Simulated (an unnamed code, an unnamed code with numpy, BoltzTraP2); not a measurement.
## Strain and the band edges of BAs

Aim: how do the band edges of BAs move and split under small strains?

Main program and level: unnamed code; DFT LDA, scalar-relativistic, plane waves, PAW.

**What experiment says.**

“Basic Physical Properties of Cubic Boron Arsenide” (2019, arxiv:1911.11281) reports for BAs, zinc blende, by UV-visible absorption (single crystal grown by chemical vapor transport, 300 K): band gap (indirect optical gap from absorption edge) 1.82 eV [room-temperature optical absorption edge, not a zero-temperature fundamental gap].

Report form: the programs' logs are mostly left out.

## (1) Starting point

The structure is cubic, space group F-43m (No. 216). The conventional cell has a = 4.777 Å, b = 4.777 Å, c = 4.777 Å, α = 90.00°, β = 90.00°, γ = 90.00°. B has 4 As at 2.07 Å nearest. Nearest to As lie 4 B at 2.07 Å. Farther neighbours are not listed.

## (2) The cell as tabulated

The cell keeps its given size, so that the results do not carry the functional's error in volume. Symmetry or small forces leave the ions in place.

The input, input.yaml:

```yaml
crystal:
  lattice:
    - [0.0, 2.3885, 2.3885]
    - [2.3885, 0.0, 2.3885]
    - [2.3885, 2.3885, 0.0]
  atoms:
    - { symbol: B, position: [0.0, 0.0, 0.0] }
    - { symbol: As, position: [0.75, 0.75, 0.75] }
kpoints:
  mp_grid: { grid: [10, 10, 10] }
hamiltonian:
  xc: lda
scf:
  occupations: { method: gaussian, width: 0.02 }
output:
  forces: true
  stress: true
  eigenvalues: true
  populations: true
```

The run is started by

```bash
$ dft run input.yaml --threads 4 --pin off --max-ram 9216MiB --backend cpu --events-out ev --progress --plain --runs-dir out
```

The job ended after 0.55 s (4 threads of Intel Xeon Platinum 8488C (Sapphire Rapids), shared host; peak memory 0.37 GiB).

Numbers from this step:

```yaml
free_energy: -4923.5192 eV
pressure: -3.928 GPa
energy_per_atom: -2461.7596 eV
volume_per_atom: 13.63 Å³
vbm_k: 0, 0, 0
cbm_k: 0, 0.4, 0.4
gap_on_the_ground_state_mesh: 1.129 eV
direct_gap_on_the_ground_state_mesh: 3.253 eV
```

At this level the gap is 1.13 eV on the k-mesh of the self-consistent run, which can miss the band edges.

## (3) Curvature at the band edges

The curvature is taken from levels at small steps around each extremum, in 13 directions and at two step lengths.

input.yaml, the sections that differ from step 2:

```yaml
scf:
  occupations: { method: gaussian, width: 0.01 }
  n_extra_bands: 8
output:
  eigenvalues: true
  eigenstates:
    kpoints:
      - [0.0, 0.400286844, 0.400286844]
      - [0.0, 0.403327977, 0.403327977]
      - [0.003041133, 0.400286844, 0.403327977]
      - [0.003041133, 0.403327977, 0.400286844]
      - [0.002150406, 0.40243725, 0.404587655]
      - [-0.002150406, 0.40243725, 0.400286844]
      - [0.002150406, 0.404587655, 0.40243725]
      - [-0.002150406, 0.400286844, 0.40243725]
      [... 98 more points cut here ...]
checkpoint:
  read: start.run
  write: ck
  compress: false
  write_wavefunctions: false
  write_every: 100000
# crystal, kpoints, hamiltonian: as in step 2
```

Wall time 0.89 s (4 threads); peak memory 0.35 GiB.

This step gave:

```yaml
gap: 1.129 eV
least_direct_gap_at_the_extrema: 3.253 eV
```

Principal masses from central differences at 0.008 and 0.03 1/Å; none where several bands meet, where no mass tensor could be fitted or where the gap at the point is too small for a parabola. Band extrema:

```
      band     point  k1      k2      k3  valleys in the zone  degeneracy  E - E_VBM (eV)  direct gap there (eV)  m1 (m_e)  m2 (m_e)  m3 (m_e)  DOS mass of one valley (m_e)  conductivity mass (m_e)  non-parabolicity (1/eV)
conduction  Γ-X 0.80   0  0.4003  0.4003                    6           1           1.129                  4.974     0.214     0.214      1.11                         0.371                    0.293                        -
   valence         Γ   0       0       0                    1           3               0                  3.253         -         -         -                             -                        -                        -
```

The refined gap is 1.129 eV, within a few meV of the value on the ground-state mesh. The valence top is threefold here, which spin–orbit coupling would split.

## (4) Strained cell: uniform, +0.5 %

Uniform scaling of the cell gives the volume potentials and the stiffness against it.

The cell differs from the one that the last finished run ended in (a 3.378 → 3.395 Å, b 3.378 → 3.395 Å, c 3.378 → 3.395 Å).

The input, input.yaml:

```yaml
crystal:
  lattice:
    - [0.0, 2.4004425, 2.4004425]
    - [2.4004425, 0.0, 2.4004425]
    - [2.4004425, 2.4004425, 0.0]
  atoms:
    - { symbol: B, position: [0.0, 0.0, 0.0] }
    - { symbol: As, position: [0.75, 0.75, 0.75] }
kpoints:
  mp_grid: { grid: [8, 8, 8] }
hamiltonian:
  xc: lda
scf:
  occupations: { method: gaussian, width: 0.01 }
  n_extra_bands: 8
output:
  forces: true
  stress: true
  eigenvalues: true
  eigenstates:
    kpoints:
      - [0.0, 0.400286844, 0.400286844]
      - [0.400286844, 0.0, 0.400286844]
      - [0.400286844, 0.400286844, 0.0]
      - [0.0, 0.0, 0.0]
  write_potential: true
  volumetric_format: npy
```

Wall time 1.7 s (4 threads); peak memory 0.36 GiB; 2.6 s of CPU time.

From the run's Fermi level; bands 1 to 9 are filled. Levels at the listed points:

```
    k1      k2      k3  band 7 (eV)  band 8 (eV)  band 9 (eV)  band 10 (eV)  band 11 (eV)  band 12 (eV)
     0  0.4003  0.4003       -7.777       -4.364       -4.364        0.5639         1.629         9.608
0.4003       0  0.4003       -7.777       -4.364       -4.364        0.5639         1.629         9.608
0.4003  0.4003       0       -7.777       -4.364       -4.364        0.5639         1.629         9.608
     0       0       0      -0.5778      -0.5778      -0.5778         2.656         2.656         2.656
```

The pressure is -5.83 GPa.

The run ends at a pressure of -5.83 GPa.

## (5) Strained cell: uniform, -0.5 %

The same strain reversed: the difference of the two runs gives the linear term.

The cell differs from the one that the last finished run ended in (a 3.395 → 3.361 Å, b 3.395 → 3.361 Å, c 3.395 → 3.361 Å).

input.yaml, as its differences from that of step 4:

```diff
@@ -2,5 +2,5 @@
   lattice:
-    - [0.0, 2.4004425, 2.4004425]
-    - [2.4004425, 0.0, 2.4004425]
-    - [2.4004425, 2.4004425, 0.0]
+    - [0.0, 2.3765575, 2.3765575]
+    - [2.3765575, 0.0, 2.3765575]
+    - [2.3765575, 2.3765575, 0.0]
   atoms:
```

It took 0.53 s on 4 threads; peak memory 0.36 GiB; 1.4 s of CPU time.

From the run's Fermi level; bands 1 to 9 are filled. Levels at the listed points:

```
    k1      k2      k3  band 7 (eV)  band 8 (eV)  band 9 (eV)  band 10 (eV)  band 11 (eV)  band 12 (eV)
     0  0.4003  0.4003       -7.874       -4.471       -4.471          0.55         1.622         9.871
0.4003       0  0.4003       -7.874       -4.471       -4.471          0.55         1.622         9.871
0.4003  0.4003       0       -7.874       -4.471       -4.471          0.55         1.622         9.871
     0       0       0      -0.5657      -0.5657      -0.5657         2.706         2.706         2.706
```

The pressure is -1.90 GPa.

The run ends at a pressure of -1.90 GPa.

## (6) Strained cell: along z, +0.5 %

A stretch along z lowers the symmetry: it can split degenerate edges and shift valleys on the z axis against those on x and y.

The cell differs from the one that the last finished run ended in (a 3.361 → 3.386 Å, b 3.361 → 3.386 Å, c 3.361 → 3.378 Å).

input.yaml, as its differences from that of step 5:

```diff
@@ -2,5 +2,5 @@
   lattice:
-    - [0.0, 2.3765575, 2.3765575]
-    - [2.3765575, 0.0, 2.3765575]
-    - [2.3765575, 2.3765575, 0.0]
+    - [0.0, 2.3885, 2.4004425]
+    - [2.3885, 0.0, 2.4004425]
+    - [2.3885, 2.3885, 0.0]
   atoms:
```

The job ended after 0.76 s (4 threads; peak memory 0.38 GiB; 2.3 s of CPU time).

From the run's Fermi level; bands 1 to 9 are filled. Levels at the listed points:

```
    k1      k2      k3  band 7 (eV)  band 8 (eV)  band 9 (eV)  band 10 (eV)  band 11 (eV)  band 12 (eV)
     0  0.4003  0.4003       -7.791       -4.416       -4.407        0.5405         1.615         9.643
0.4003       0  0.4003       -7.791       -4.416       -4.407        0.5405         1.615         9.643
0.4003  0.4003       0       -7.838       -4.367       -4.367        0.6049         1.659         9.696
     0       0       0      -0.6036      -0.5551      -0.5551         2.665         2.665         2.697
```

The run ends at a pressure of -4.57 GPa.

## (7) Strained cell: along z, -0.5 %

The opposite sign, so that central differences cancel the even orders.

The cell differs from the one that the last finished run ended in (a 3.386 → 3.369 Å, b 3.386 → 3.369 Å, γ 59.8 → 60.2°).

input.yaml, as its differences from that of step 6:

```diff
@@ -2,4 +2,4 @@
   lattice:
-    - [0.0, 2.3885, 2.4004425]
-    - [2.3885, 0.0, 2.4004425]
+    - [0.0, 2.3885, 2.3765575]
+    - [2.3885, 0.0, 2.3765575]
     - [2.3885, 2.3885, 0.0]
```

Run time: 0.75 s. Hardware: 4 threads; peak memory 0.39 GiB; 2.2 s of CPU time.

From the run's Fermi level; bands 1 to 9 are filled. Levels at the listed points:

```
    k1      k2      k3  band 7 (eV)  band 8 (eV)  band 9 (eV)  band 10 (eV)  band 11 (eV)  band 12 (eV)
     0  0.4003  0.4003       -7.851       -4.419       -4.409        0.5821         1.645         9.732
0.4003       0  0.4003       -7.851       -4.419       -4.409        0.5821         1.645         9.732
0.4003  0.4003       0       -7.804        -4.46        -4.46        0.5167         1.601         9.789
     0       0       0      -0.5803      -0.5803       -0.532         2.674         2.706         2.706
```

The run ends at a pressure of -3.27 GPa.

## (8) Strained cell: shear along [111], +0.5 %

A shear along [111] gives the trigonal potential and C44. The ions follow it, since the sublattices can shift against each other.

The cell differs from the one that the last finished run ended in (a 3.369 → 3.395 Å, b 3.369 → 3.395 Å, c 3.378 → 3.395 Å, α 59.9 → 59.3°, β 59.9 → 59.3°, γ 60.2 → 59.3°).

input.yaml, as its differences from that of step 7:

```diff
@@ -2,5 +2,5 @@
   lattice:
-    - [0.0, 2.3885, 2.3765575]
-    - [2.3885, 0.0, 2.3765575]
-    - [2.3885, 2.3885, 0.0]
+    - [0.023885, 2.4004425, 2.4004425]
+    - [2.4004425, 0.023885, 2.4004425]
+    - [2.4004425, 2.4004425, 0.023885]
   atoms:
@@ -27 +27,5 @@
   volumetric_format: npy
+relax:
+  adjacent_minimum: "off"
+  f_tol: 0.002
+  max_steps: 30
```

Wall time 2.2 s (4 threads); peak memory 0.41 GiB.

From the run's Fermi level; bands 1 to 9 are filled. Levels at the listed points:

```
    k1      k2      k3  band 7 (eV)  band 8 (eV)  band 9 (eV)  band 10 (eV)  band 11 (eV)  band 12 (eV)
     0  0.4003  0.4003       -7.841       -4.506       -4.358        0.5326          1.62         9.707
0.4003       0  0.4003       -7.841       -4.506       -4.358        0.5326          1.62         9.707
0.4003  0.4003       0       -7.841       -4.506       -4.358        0.5326          1.62         9.707
     0       0       0      -0.6647      -0.5499      -0.5499          2.48         2.745         2.745
```

## (9) Strained cell: shear along [111], -0.5 %

The cell differs from the one that the last finished run ended in (a 3.395 → 3.361 Å, b 3.395 → 3.361 Å, c 3.395 → 3.361 Å, α 59.3 → 60.7°, β 59.3 → 60.7°, γ 59.3 → 60.7°).

input.yaml, as its differences from that of step 8:

```diff
@@ -2,5 +2,5 @@
   lattice:
-    - [0.023885, 2.4004425, 2.4004425]
-    - [2.4004425, 0.023885, 2.4004425]
-    - [2.4004425, 2.4004425, 0.023885]
+    - [-0.023885, 2.3765575, 2.3765575]
+    - [2.3765575, -0.023885, 2.3765575]
+    - [2.3765575, 2.3765575, -0.023885]
   atoms:
```

Run time: 2 s. Hardware: 4 threads; peak memory 0.4 GiB; 6.8 s of CPU time.

From the run's Fermi level; bands 1 to 9 are filled. Levels at the listed points:

```
    k1      k2      k3  band 7 (eV)  band 8 (eV)  band 9 (eV)  band 10 (eV)  band 11 (eV)  band 12 (eV)
     0  0.4003  0.4003       -7.858       -4.525       -4.374        0.5147         1.603         9.674
0.4003       0  0.4003       -7.858       -4.525       -4.374        0.5147         1.603         9.674
0.4003  0.4003       0       -7.858       -4.525       -4.374        0.5147         1.603         9.674
     0       0       0      -0.6424      -0.6424       -0.532         2.571         2.571         2.767
```

The relaxation ends 0.2 meV an atom lower, with a largest force component of 1.4e-4 eV/Å.

## (10) Deformation potentials

Levels of different cells share no zero. Differences between bands need none; single edges are taken against the potential at the nuclei and a deep semicore band.

This step: DFT LDA, scalar-relativistic, plane waves, PAW (unnamed code with numpy post-processing).

This step gave:

* bulk modulus: 131 GPa
* conduction volume potential: -0.461 eV, from the deepest semicore band
* valence volume potential: -1.328 eV, from the deepest semicore band
* C11: 269.7 GPa
* C12: 61.4 GPa
* C44: 147.6 GPa
* shear deformation potential b: -3.225 eV (Bir-Pikus, valence band at Γ)
* shear deformation potential d: -4.333 eV (Bir-Pikus, valence band at Γ)
* Ξu of the Δ valleys: 12.98 eV, Herring-Vogt Xi_u of that conduction valley
* effective acoustic potentials: 8.23, 6.93 eV, electrons and holes, as the scattering model takes them: the volume part, with a shear part where a uniaxial potential or b and d were obtained; below cubic symmetry the r.m.s. over the strain directions that were run, each counted once
* volume deformation potential of the gap: 0.866 eV, dE_gap/dlnV
* pressure coefficient of the gap: -6.6 meV/GPa

Central differences at +-0.005; hydro per unit volume strain; trig: xy = yz = xz; mean over a degenerate set; potential at the nuclei: smooth potential under a Gaussian of 0.2 Å, mean over atoms; neither reference gives absolute potentials. Deformation, by row:

```
strain        band     point  kx (Å⁻¹)  ky (Å⁻¹)  kz (Å⁻¹)  dE/d(strain), from the electrostatic potential at the nuclei (eV)  the same from the deepest semicore band (eV)  lowest branch less the mean (eV)  highest branch less the mean (eV)
 hydro  conduction  Γ-X 0.80     1.053         0         0                                                              1.558                                        -0.461                                 -                                  -
 hydro     valence         Γ         0         0         0                                                              0.691                                        -1.328                                 0                                  0
    zz  conduction  Γ-X 0.80     1.053         0         0                                                             -2.772                                        -4.779                                 -                                  -
    zz  conduction  Γ-X 0.80         0         0     1.053                                                              10.21                                         8.204                                 -                                  -
    zz     valence         Γ         0         0         0                                                              0.689                                        -1.318                             -6.45                              3.225
  trig  conduction  Γ-X 0.80     1.053         0         0                                                              0.053                                         0.048                                 -                                  -
  trig     valence         Γ         0         0         0                                                              0.007                                         0.002                            -15.01                              7.505
```

One per cent more volume, by uniform scaling, moves the gap of 1.13 eV by +9 meV.

## (11) Results

* bulk modulus: 131 GPa
* conduction volume potential: -0.461 eV, from the deepest semicore band
* valence volume potential: -1.328 eV, from the deepest semicore band
* C11: 269.7 GPa
* C12: 61.4 GPa
* C44: 147.6 GPa
* shear deformation potential b: -3.225 eV (Bir-Pikus, valence band at Γ)
* shear deformation potential d: -4.333 eV (Bir-Pikus, valence band at Γ)
* Ξu of the Δ valleys: 12.98 eV, Herring-Vogt Xi_u of that conduction valley
* effective acoustic potentials: 8.23, 6.93 eV, electrons and holes, as the scattering model takes them: the volume part, with a shear part where a uniaxial potential or b and d were obtained; below cubic symmetry the r.m.s. over the strain directions that were run, each counted once
* volume deformation potential of the gap: 0.866 eV, dE_gap/dlnV
* pressure coefficient of the gap: -6.6 meV/GPa

In words: The gap changes by 0.87 eV per unit of uniform volume strain, and by -7 meV per GPa of hydrostatic pressure. Uniform shrinking of the cell narrows the gap. A stretch along a cube axis splits the equivalent conduction valleys, which repopulates them and changes the conductivity mass. Differences between bands need no reference. Shifts of a single edge depend on the reference, and neither one used here is absolute. Spin–orbit coupling is left out, which can shift and split bands of the heavier elements. The cell is held at the given size, where this functional leaves a pressure of -3.9 GPa; gaps, masses and elastic constants belong to that cell.

Comparison with the measured values:

| quantity | measured | LDA |
| --- | --- | --- |
| band gap (least gap) (eV) | 1.82 | 1.13 (-0.69 eV) |

Measured values from arxiv:1911.11281 (2019).

**Verdict.** The band gap is off by -0.69 eV: a clear miss. Local and semilocal functionals usually give gaps below the measured ones. An optical gap can lie under the band gap by the exciton's binding. Zero-point and thermal motion shift the measured gap. No cell relaxation is part of this session.

[Launcher and loader lines and one remark on files are left out of these logs.]

[Logs are printed without paths, hosts, clocks, repeated set-up lines and the standing remarks that a program may print on its own settings, such as how far it seeks lower states.]

[Hosts, paths, dates, database ids (printed as entryN), source tags and the programs' standing remarks are cut or masked in the printed files.]
